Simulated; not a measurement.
# A hole started on a pair of O atoms pulled together in Li2O (Fm-3m), part 2 of 2

Aim: find out whether an added hole stays on a pair of O atoms pulled together in Li2O (Fm-3m) by distorting the lattice there, how its energy compares with the band edge, and how the answer depends on the level of theory. The model is a cell of 192 host atoms.

Plane-wave PAW DFT, PBE0 form with 0.339 exact exchange; relaxation of all atoms of a supercell at fixed charge in a uniform background.

So far: Set-up; Relaxation with the hole, PBE0 (α = 0.339).

In doubt: the hybrid run may have settled on a false gap or state (step 2), so the values of those runs are not to be relied on.

## 2. Relaxation with the hole, PBE0 (α = 0.339) (continued)

Relaxation path:

| step | energy less that of the first step (eV) | largest force component (eV/Å) |
| --- | --- | --- |
| 1 | 0.0000 | 5.1897 |
| 2 | -2.1363 | 2.9699 |
| 3 | -3.0227 | 1.7891 |
| 4 | -3.4006 | 0.8744 |
| 5 | -3.3824 | 0.4993 |
| 6 | -3.5137 | 0.1537 |
| 7 | -3.5261 | 0.0902 |
| 8 | -3.5458 | 0.1590 |
| 9 | -3.5861 | 0.2360 |
| 10 | -3.6260 | 0.2104 |
| 11 | -3.6258 | 0.2833 |
| 12 | -3.6260 | 0.2108 |
| 13 | -3.6245 | 0.2826 |
| 14 | -3.6666 | 0.0502 |
| 15 | -3.6681 | 0.0385 |
| 16 | -3.6698 | 0.0396 |
| 17 | -3.6701 | 0.0086 |
| 18 | -3.6701 | 0.0086 |
| 19 | -3.6330 | 0.1678 |
| 20 | -3.6701 | 0.0086 |

Relaxation steps 5, 11, 13, 19 were tried and not accepted.

The atoms that moved most (Å, from the sites as typed, ahead of the random displacement):

| atom | dx | dy | dz | length |
| --- | --- | --- | --- | --- |
| O129 | 0.000 | 0.400 | 0.400 | 0.566 |
| O81 | 0.000 | -0.370 | -0.370 | 0.523 |
| Li112 | -0.148 | 0.110 | 0.110 | 0.215 |
| Li128 | 0.148 | 0.109 | 0.109 | 0.213 |
| Li80 | 0.147 | -0.106 | -0.106 | 0.210 |
| Li64 | -0.146 | -0.105 | -0.105 | 0.209 |
| Li76 | 0.064 | -0.056 | 0.057 | 0.103 |
| Li67 | 0.064 | 0.057 | -0.056 | 0.102 |

The moves above count from the input, in which the atoms at the trial site were already displaced.

Neighbours of the ideal centre at the end:

| atom | distance (Å) |
| --- | --- |
| Li64 | 1.310 |
| Li80 | 1.313 |
| O81 | 1.587 |
| O129 | 1.633 |
| Li68 | 2.624 |
| Li77 | 2.625 |
| Li19 | 2.625 |
| Li28 | 2.626 |
| Li116 | 2.666 |
| Li125 | 2.667 |
| Li67 | 2.667 |
| Li76 | 2.668 |

Largest moments: 0.76 μB on O129, 0.04 μB on O81 and 0.04 μB on O177. The sizes of the moments in the atoms' spheres add to about 0.9 μB, shared by 1.5 atoms in effect, 83 % of it within 3.2 Å of the largest: the carrier is localised at or next to the trial site.

## 3. The states that it is compared with

Its energy has a meaning only beside the cell without the carrier and the carrier left in the undistorted cell, under the same functional.

Times on 1 × NVIDIA GB200 with 32 threads of Arm Neoverse V2, shared host:

| charge | start | kind | largest moment on one atom (μB) | time |
| --- | --- | --- | --- | --- |
| 0 | ideal sites | relaxation | - | 12 s |
| +1 | ideal sites | single point, state in doubt | 0.02 | 39 s |

Distances from O129, which holds the largest moment, without and with the hole:

| atom | without (Å) | with (Å) | change (Å) |
| --- | --- | --- | --- |
| Li64 | 2.00 | 2.21 | 0.21 |
| Li128 | 2.00 | 2.22 | 0.22 |
| Li125 | 2.00 | 2.11 | 0.11 |
| Li112 | 2.00 | 2.22 | 0.22 |
| Li80 | 2.00 | 2.21 | 0.21 |
| Li76 | 2.00 | 2.11 | 0.11 |
| Li116 | 2.00 | 2.11 | 0.11 |
| Li67 | 2.00 | 2.11 | 0.11 |

Among the unlike neighbours of O129, the distance changes most, or as much as any, to Li128, from 2.00 to 2.22 Å.

## 4. States in the gap, PBE0 (α = 0.339)

A single point on the relaxed atoms asks for the levels and how far each is spread.

The input, qp1_M1_trap.hyb/input.yaml:

```yaml
crystal:
  checkpoint: "../qp1_M1_trap.hrelax.run"
  host: checkpoint
total_charge: 1
basis:
  ecutwfc: 420
  xc_grid: 2
hamiltonian:
  xc: { preset: pbe0, exx: 0.339 }
kpoints:
  mp_grid: { grid: [1, 1, 1] }
magnetization:
  spin_polarized: true
  initial_magnetization: 1
  spin_locking: { lock_magnetization: hard }
scf:
  occupations: { method: fixed }
  max_iter: 80
output:
  forces: true
  charged_corrections:
    epsilon: 2.95
    static_epsilon: 7.92
    defect_position: [0.375, 0.5, 0.5]
  eigenvalues: true
  eigenstates: { localisation: true }
  efg: {}
checkpoint:
  read: "../qp1_M1_trap.hrelax.run"
  write: "../qp1_M1_trap.hyb.run"
  compress: false
  write_wavefunctions: true
  write_every: 100000
```

On the command line:

```
$ dft run input.yaml --threads 32 --pin off --max-ram 84787MiB --backend cuda --events-out ev --progress --plain --runs-dir out --max-vram 78GiB
```

Numbers of over 12 decimals in the logs are rounded to 6 here.

Output:

```text
[...]
crystal.checkpoint: the structure is that of <dir>, a `relax` run, at its step 20: its result, under {"exchange":"pbe","correlation":"pbe","exx":{"coeff":0.339,"omega":null}} at a charge of 1 e; 192 atoms read, 2 with a starting moment; [...]
[...]
GPU FFT provider: cuFFT
GPU libraries: cuBLAS 13.8.1, cuFFT 12.4.0, cuSOLVER 12.3.2
[...]
Crystal: 192 atoms, lattice volume = 1584.149 Å³
Basis set: ecut = 420 eV, 30923 PW (Γ), exchange–correlation on 180×180×180 points (8 copies of the dense FFT grid, shifted against one another)
Bands: 576, of which v1, the nominal top of the filled ones, is band 384 counted from 1 (383 counted from 0)
Symmetry: 1 space group operations
[...]
k-points: 1
[...]
Stability of the state it starts from, as read at its close in the collinear treatment: not read, because the functional holds exact exchange (a hybrid, or Hartree-Fock), whose exchange loop this test does not read (fock_operator); its run was given moments
[...]
GPU buffer pool allocated for 729000 grid points (all kernels)
[...]
Frozen-core exchange: fock
[...]
SCF iter   2: F=-62723.236281 eV  HF=-62723.236281 eV  |Δ(HF+E_count)|=  4.37e-11  Δρ=1.98e-7 (↑2.44e-8 ↓1.98e-7)  dr2=1.68e-10  dr2_m=1.75e-10  M=1.000 μB ∫|m|=1.153 μB sched 1.00e-12)  Hψ=2609
SCF 1 converged in 2 iterations: F = -62723.236281 eV  dr2 = 1.68e-10
[...]
hybrid outer 1: dexx = +8.880e-11 eV, tail = 7.45e-10 eV
[...]
SCF 2 converged in 3 iterations: F = -62723.236281 eV  dr2 = 1.21e-11
[...]
SCF 3 converged in 2 iterations: F = -62723.236281 eV  dr2 = 2.04e-11
[...]
Magnetization: 1.0000 μB (384.0000 up, 383.0000 down)
Absolute magnetization: 1.1537 μB (∫|ρ↑−ρ↓|, with the PAW one-centre terms)
[...]
Per-site moments (μB) at R_I (Å): [(3.1753880006956934e-6, 0.826858), (-1.672900020479551e-7, 0.823008), (-1.6398590480474945e-7, 0.822025), [... 6 left out ...]
Free energy (F): -62723.236281 eV
[...]
Internal energy: -62723.236281 eV  (E = F + TS)
E sigma→0 (E₀):  -62723.236281 eV
Fermi energy:    0.718495 (↑ 0.714756, ↓ 0.718495) eV
[...]
--- Forces (eV/Å), atoms counted from 1 ---
  atom   1  Li     0.00061273    -0.00020590    -0.00023552
  atom   2  Li     0.00020131     0.00071952     0.00089390
  [... 4 atoms left out ...]
  [... 186 more lines of this table ...]
  max |Σ_I F_I| component: 6.52e-5 eV/Å
--- PAW observables at the nuclei: V_zz in 10²¹ V/m², potentials from the cell's mean, atoms counted from 1 ---
  [...]
--- Charged-cell corrections in eV (Makov–Payne, q = +1.000 e, ε = 2.950 of the electrons, 7.920 with the ions) ---
[...]
E_corr1          = +0.604701  (monopole, q²α_M/2εL)
  F Makov-Payne    = n/a  (the rows are of the electrons' constant alone; dft place-levels tells what screens the charge)
[...]
--- Band table (eV) ---
[...]
```

Elapsed: 34 s, on 1 × NVIDIA GB200 with 32 threads of Arm Neoverse V2, shared host; peak memory 3.2 GiB; 4.6 min of CPU time.

States next to the filling edge at the first k-point, on the run's own zero (eigenstates.tsv). The participation number counts the atoms that a state is spread over, of 192; bands count from 0.

| spin | band | energy (eV) | occupation | participation | largest share on | share |
| --- | --- | --- | --- | --- | --- | --- |
| down | 377 | 0.482 | 1.00 | 46.3 | O33 | 0.06 |
| down | 378 | 0.487 | 1.00 | 36.5 | O27 | 0.06 |
| down | 379 | 0.487 | 1.00 | 47.3 | O99 | 0.06 |
| down | 380 | 0.711 | 1.00 | 67.3 | O3 | 0.03 |
| down | 381 | 0.712 | 1.00 | 73.0 | O3 | 0.02 |
| down | 382 | 0.719 | 1.00 | 73.5 | O3 | 0.02 |
| down | 383 | 3.339 | 0.00 | 2.1 | O129 | 0.69 |
| down | 384 | 8.816 | 0.00 | 162.8 | Li112 | 0.01 |
| down | 385 | 8.887 | 0.00 | 172.7 | Li115 | 0.01 |
| down | 386 | 8.892 | 0.00 | 172.8 | Li161 | 0.01 |
| down | 387 | 9.171 | 0.00 | 171.9 | O129 | 0.01 |
| up | 378 | 0.478 | 1.00 | 47.2 | O99 | 0.06 |
| up | 379 | 0.479 | 1.00 | 45.7 | O33 | 0.06 |
| up | 380 | 0.483 | 1.00 | 36.3 | O9 | 0.06 |
| up | 381 | 0.710 | 1.00 | 72.3 | O3 | 0.03 |
| up | 382 | 0.714 | 1.00 | 68.7 | O3 | 0.03 |
| up | 383 | 0.715 | 1.00 | 72.2 | O3 | 0.03 |
| up | 384 | 8.804 | 0.00 | 157.7 | Li112 | 0.01 |
| up | 385 | 8.889 | 0.00 | 172.7 | Li115 | 0.01 |
| up | 386 | 8.893 | 0.00 | 172.8 | Li161 | 0.01 |
| up | 387 | 9.158 | 0.00 | 166.4 | O129 | 0.01 |
| up | 388 | 9.910 | 0.00 | 84.9 | O129 | 0.04 |

Under PBE0 form with 0.339 exact exchange at the zone centre alone, the highest filled state is spin down, spread over 74 of 192 atoms, and the lowest empty one, 2.62 eV above it, is spin down, spread over 2 of 192 atoms.

The largest moments in the atoms' spheres: O129 0.76, O81 0.04, O177 0.04, O165 0.01, O174 0.01, O93 0.01 μB.

Contact couplings A = (2/3) μ0 ge μB gN μN ρs / (2S h), for each element's most abundant magnetic isotope:

| atom | isotope | distance from the centre (Å) | contact spin density (e/Å³) | A (MHz) |
| --- | --- | --- | --- | --- |
| O129 | 17O | 1.63 | 0.392 | -35.2 |
| O81 | 17O | 1.59 | 0.0665 | -6.0 |
| O177 | 17O | 4.86 | 0.0643 | -5.8 |
| Li112 | 7Li | 3.67 | -0.0212 | -5.5 |
| Li80 | 7Li | 1.31 | -0.0210 | -5.4 |
| Li128 | 7Li | 3.67 | -0.0208 | -5.4 |
| Li64 | 7Li | 1.31 | -0.0207 | -5.3 |
| Li116 | 7Li | 2.67 | -0.0129 | -3.3 |
| Li67 | 7Li | 2.67 | -0.0129 | -3.3 |
| Li76 | 7Li | 2.67 | -0.0129 | -3.3 |

## 5. Placing the level against the band edges

A charged cell interacts with its images and has another zero of potential than the host, so place-levels corrects and aligns it with a run of the defect-free crystal.

The input, levels.hyb.yaml:

```yaml
host:
  run: host.hyb.run
states: [qp1_M1_trap.hyb.run, q0_ideal.hyb.run]
geometry_from:
  qp1_M1_trap.hyb.run: qp1_M1_trap.hrelax.run
  q0_ideal.hyb.run: q0_ideal.hrelax.run
chemical_potentials: {}
```

On the command line:

```
$ dft place-levels levels.hyb.yaml -- --threads 32 --pin off --max-ram 84787MiB
```

Output:

```text
(+1/0) 0.647 eV above the valence edge, 7.504 eV under the conduction edge
formation energy of charge +1: -0.647 eV with the Fermi level at the valence edge
formation energy of charge 0: -0.000 eV with the Fermi level at the valence edge
  edges by {"exchange":"pbe","correlation":"pbe","exx":{"coeff":0.339,"omega":null}}, gap 8.151 eV; the host is sampled to repeats of 13.08 Å
  the defect's cells are sampled to repeats of 13.08 Å, like sampling
  charge +1: -62723.0177 eV with its correction of +0.219 eV, at epsilon 7.92, aligned at sites: -0.0067 eV, mean over 50 atomic sites at or beyond 6.54 Å from the defect at [0.3750, 0.5000, 0.5000], with +0.002554 for the charge's moments and without [...]
  charge +1: by its spins about the atoms it stands at 0.499 0.500 0.500, with an rms radius of about 1.8 Å (1.3 0.9 0.9 Å across the planes of the cell's vectors)
  charge 0: +0.000 eV for its dipole among its images, +0.000 omitted
  of the host: a hybrid's levels can ripple along a path where its exchange mesh is coarse, and an extremum then takes the crest, of which none of its warnings tells: converge the edges in the exchange mesh (kpoints.mp_grid)
  of states[0] (qp1_M1_trap.hyb.run): its only k-point is the zone centre, where a defect's energies can be off by tenths of an eV or more: see "From the zone centre to a mesh" in the quickstart; [...]
  of states[1] (q0_ideal.hyb.run): its only k-point is the zone centre, where a defect's energies can be off by tenths of an eV or more: see "From the zone centre to a mesh" in the quickstart
```

It took 0.34 s on 32 threads.

Counted from the neutral cell, this state lies 0.65 eV below a free hole at the valence top.

## 6. Koopmans check

With the atoms held, the hole is filled again. If the energy is linear in the filling of the trapped state, its one-particle level equals the difference of the two total energies; the miss tells whether the cure for self-interaction is too weak or too strong.

The input, vertical.hyb.yaml:

```yaml
host:
  run: host.hyb.run
states: [qp1_M1_trap.hyb.run, q0_ideal.hyb.run]
geometry_from:
  qp1_M1_trap.hyb.run: qp1_M1_trap.hrelax.run
  q0_ideal.hyb.run: q0_ideal.hrelax.run
  qp1_M1_trap.hyb.at_q0.run: qp1_M1_trap.hrelax.run
chemical_potentials: {}
epsilon: 2.95
static_epsilon: 7.92
vertical:
  - { from: qp1_M1_trap.hyb.run, to: qp1_M1_trap.hyb.at_q0.run, alignment: { sites: { defect_position: [0.375, 0.5, 0.5] } } }
```

On the command line:

```
$ dft place-levels vertical.hyb.yaml -- --threads 32 --pin off --max-ram 84787MiB
```

Output:

```text
[...]
(+1/0) 0.647 eV above the valence edge, 7.504 eV under the conduction edge
formation energy of charge +1: -0.647 eV with the Fermi level at the valence edge
formation energy of charge 0: -0.000 eV with the Fermi level at the valence edge
vertical +1 to 0: -5.963 eV against the conduction edge, +2.187 eV against the valence edge
  from vertical[0].from (qp1_M1_trap.hyb.run) to vertical[0].to (qp1_M1_trap.hyb.at_q0.run): correction +0.183 eV (with +0.017 eV of the moments' energy among images, +0.000 omitted), at epsilon 2.95, the first's at 7.92; [...]
  one-particle level at charge +1: +2.193 eV over the valence edge, correction -0.447 eV
  of that level: its mesh has one k-point along a cell vector, or a list of points, so that it can be tenths of an eV off: output.eigenstates.nscf_kmesh removes part of the error, and two divisions an axis in kpoints.mp_grid remove most of it
  one-particle level at charge 0: +2.141 eV over the valence edge, correction +0.812 eV
[...]
the defect's cells are sampled to repeats of 13.08 Å, like sampling
[...]
charge +1: by its potential at epsilon 2.95 it stands at 0.500 0.500 0.500, with an rms radius of about 0.2 Å (0.2 0.0 0.0 Å across the planes of the cell's vectors)
  charge 0: +0.000 eV for its dipole among its images, +0.000 omitted
[...]
of vertical[0].from (qp1_M1_trap.hyb.run): its only k-point is the zone centre, where a defect's energies can be off by tenths of an eV or more: see "From the zone centre to a mesh" in the quickstart; [...]
  of vertical[0].to (qp1_M1_trap.hyb.at_q0.run): its only k-point is the zone centre, where a defect's energies can be off by tenths of an eV or more: see "From the zone centre to a mesh" in the quickstart; [...]
```

The job ended after 0.72 s (32 threads).

For the trial state:

| vertical level from total energies (eV) | its correction (eV) | one-particle level at charge +1 (eV) | at charge 0 (eV) |
| --- | --- | --- | --- |
| 2.19 | 0.18 | 2.19 | 2.14 |

All above the valence top and corrected for the images. The level at charge +1 misses the vertical level by 0.01 eV, less than the image corrections that enter it (-0.45 eV on the one-particle level, 0.18 eV on the vertical one), so the test is rough.

## 7. Relaxing again with PBE

As a control, the same structure relaxes without exact exchange or U. The start is the structure of PBE0 (α = 0.339).

The input, qp1_M1_trap.semirelax/input.yaml:

```yaml
crystal:
  checkpoint: "../qp1_M1_trap.hrelax.run"
  host: checkpoint
total_charge: 1
basis:
  ecutwfc: 420
  xc_grid: 2
hamiltonian:
  xc: pbe
kpoints:
  mp_grid: { grid: [1, 1, 1] }
magnetization:
  spin_polarized: true
  initial_magnetization: 1
  spin_locking: { lock_magnetization: hard }
scf:
  occupations: { method: fermi_dirac, width: 0.01 }
  max_iter: 80
output:
  forces: true
  charged_corrections:
    epsilon: 2.95
    static_epsilon: 7.92
    defect_position: [0.375, 0.5, 0.5]
relax:
  f_tol: 0.02
  max_steps: 60
  escape_saddle: false
checkpoint:
  read: "../qp1_M1_trap.hrelax.run"
  write: "../qp1_M1_trap.semirelax.run"
  compress: false
  write_wavefunctions: true
  write_every: 100000
```

On the command line:

```
$ dft run input.yaml --threads 32 --pin off --max-ram 84787MiB --backend cuda --events-out ev --progress --plain --runs-dir out --max-vram 78GiB
```

Wall time 11 s (1 × NVIDIA GB200 with 32 threads); peak memory 2.2 GiB.

The relaxation took 5 steps and gained 0.69 eV.

From the single point at the end of this step. The sizes of the moments in the atoms' spheres add to about 0.9 μB, shared by more than 30 atoms in effect: the carrier has spread out.

No level is given here: the program refused to align this charged cell with the host.

## 8. Atoms held, PBE0 (α = 0.1)

With the atoms held, the share of exact exchange is changed, to see how the carrier and its level follow it.

The input, qp1_M1_trap.hyb2/input.yaml:

```yaml
crystal:
  checkpoint: "../qp1_M1_trap.hrelax.run"
  host: checkpoint
total_charge: 1
basis:
  ecutwfc: 420
  xc_grid: 2
hamiltonian:
  xc: { preset: pbe0, exx: 0.1 }
kpoints:
  mp_grid: { grid: [1, 1, 1] }
magnetization:
  spin_polarized: true
  initial_magnetization: 1
  spin_locking: { lock_magnetization: hard }
scf:
  occupations: { method: fixed }
  max_iter: 80
output:
  forces: true
  charged_corrections:
    epsilon: 2.95
    static_epsilon: 7.92
    defect_position: [0.375, 0.5, 0.5]
  eigenvalues: true
  eigenstates: { localisation: true }
  efg: {}
checkpoint:
  read: "../qp1_M1_trap.hrelax.run"
  write: "../qp1_M1_trap.hyb2.run"
  compress: false
  write_wavefunctions: true
  write_every: 100000
```

The job ended after 28 s (1 × NVIDIA GB200 with 32 threads; peak memory 3.2 GiB; 4.4 min of CPU time).

Largest moments: 0.47 μB on O129, 0.07 μB on O81 and 0.07 μB on O177. The sizes of the moments in the atoms' spheres add to about 0.9 μB, shared by 3.6 atoms in effect, 52 % of it within 3.2 Å of the largest: the carrier is localised on a few atoms.

No level is given here: the program refused to align this charged cell with the host.

## 9. All levels of theory side by side

| level of theory | atoms | gap (eV) | atoms that share the moment | localised | energy against the free hole (eV) | Koopmans miss (eV) | time for the trial state |
| --- | --- | --- | --- | --- | --- | --- | --- |
| PBE0 (α = 0.339) † | relaxed | 8.15 | 1.5 | yes | -0.65 | 0.01 | 5.4 min |
| PBE | relaxed | - | more than 30 | no | - | - | 16 s |
| PBE0 (α = 0.1) † | held | - | 3.6 | yes | - | - | 28 s |

† Here the hybrid relaxation or its single point carries a warning about the state that it reached (a narrow gap in its semilocal warm-up or between frontier levels), so a lower state with the carrier may exist.

## 10. Outcome

```json
{"carrier localised (PBE)": "no", "state found, lowest state in doubt (PBE0 (α = 0.339))": "localised"}
```

**Reading.** With PBE0 (α = 0.339) the hole is localised, mostly on O129, and lies 0.65 eV below the free carrier: a stable small polaron at this level. The pair of the trial did not stay bound. The hybrid relaxation or its single point carries a warning about the state that it reached (a narrow gap in its semilocal warm-up or between frontier levels), so a lower state with the carrier may exist; the numbers describe the state found. Among the unlike neighbours of O129, the distance changes most, or as much as any, to Li128, from 2.00 to 2.22 Å (PBE0 (α = 0.339)). The answer hangs on the method: localised after relaxing with PBE0 (α = 0.339), spread with PBE. Semilocal functionals favour spread carriers, so their answer alone decides nothing. PBE0 (α = 0.339) meets the Koopmans condition for the level at charge +1 within 0.01 eV, which is inside the error of levels at one k-point in a cell of this size. A relaxation step took 14 s with PBE0 (α = 0.339) and 2.1 s with PBE. The point with the carrier in the undistorted cell ran without the search for lower states. One trial site was relaxed, so another site or form can lie lower. Keep in mind: sampling at the zone centre alone can move energies of charged and open-shell states by tenths of an eV or more in cells of this size.

[Logs are printed without paths, hosts, clocks, repeated set-up lines and the standing remarks that a program may print on its own settings, such as how far it seeks lower states.]

[Hosts, paths, dates, database ids (printed as entryN), source tags and the programs' standing remarks are cut or masked in the printed files.]

[For some hosts the program warned that the k-mesh of the response run may be too coarse for force constants and the static dielectric constant; such warnings are not shown here.]
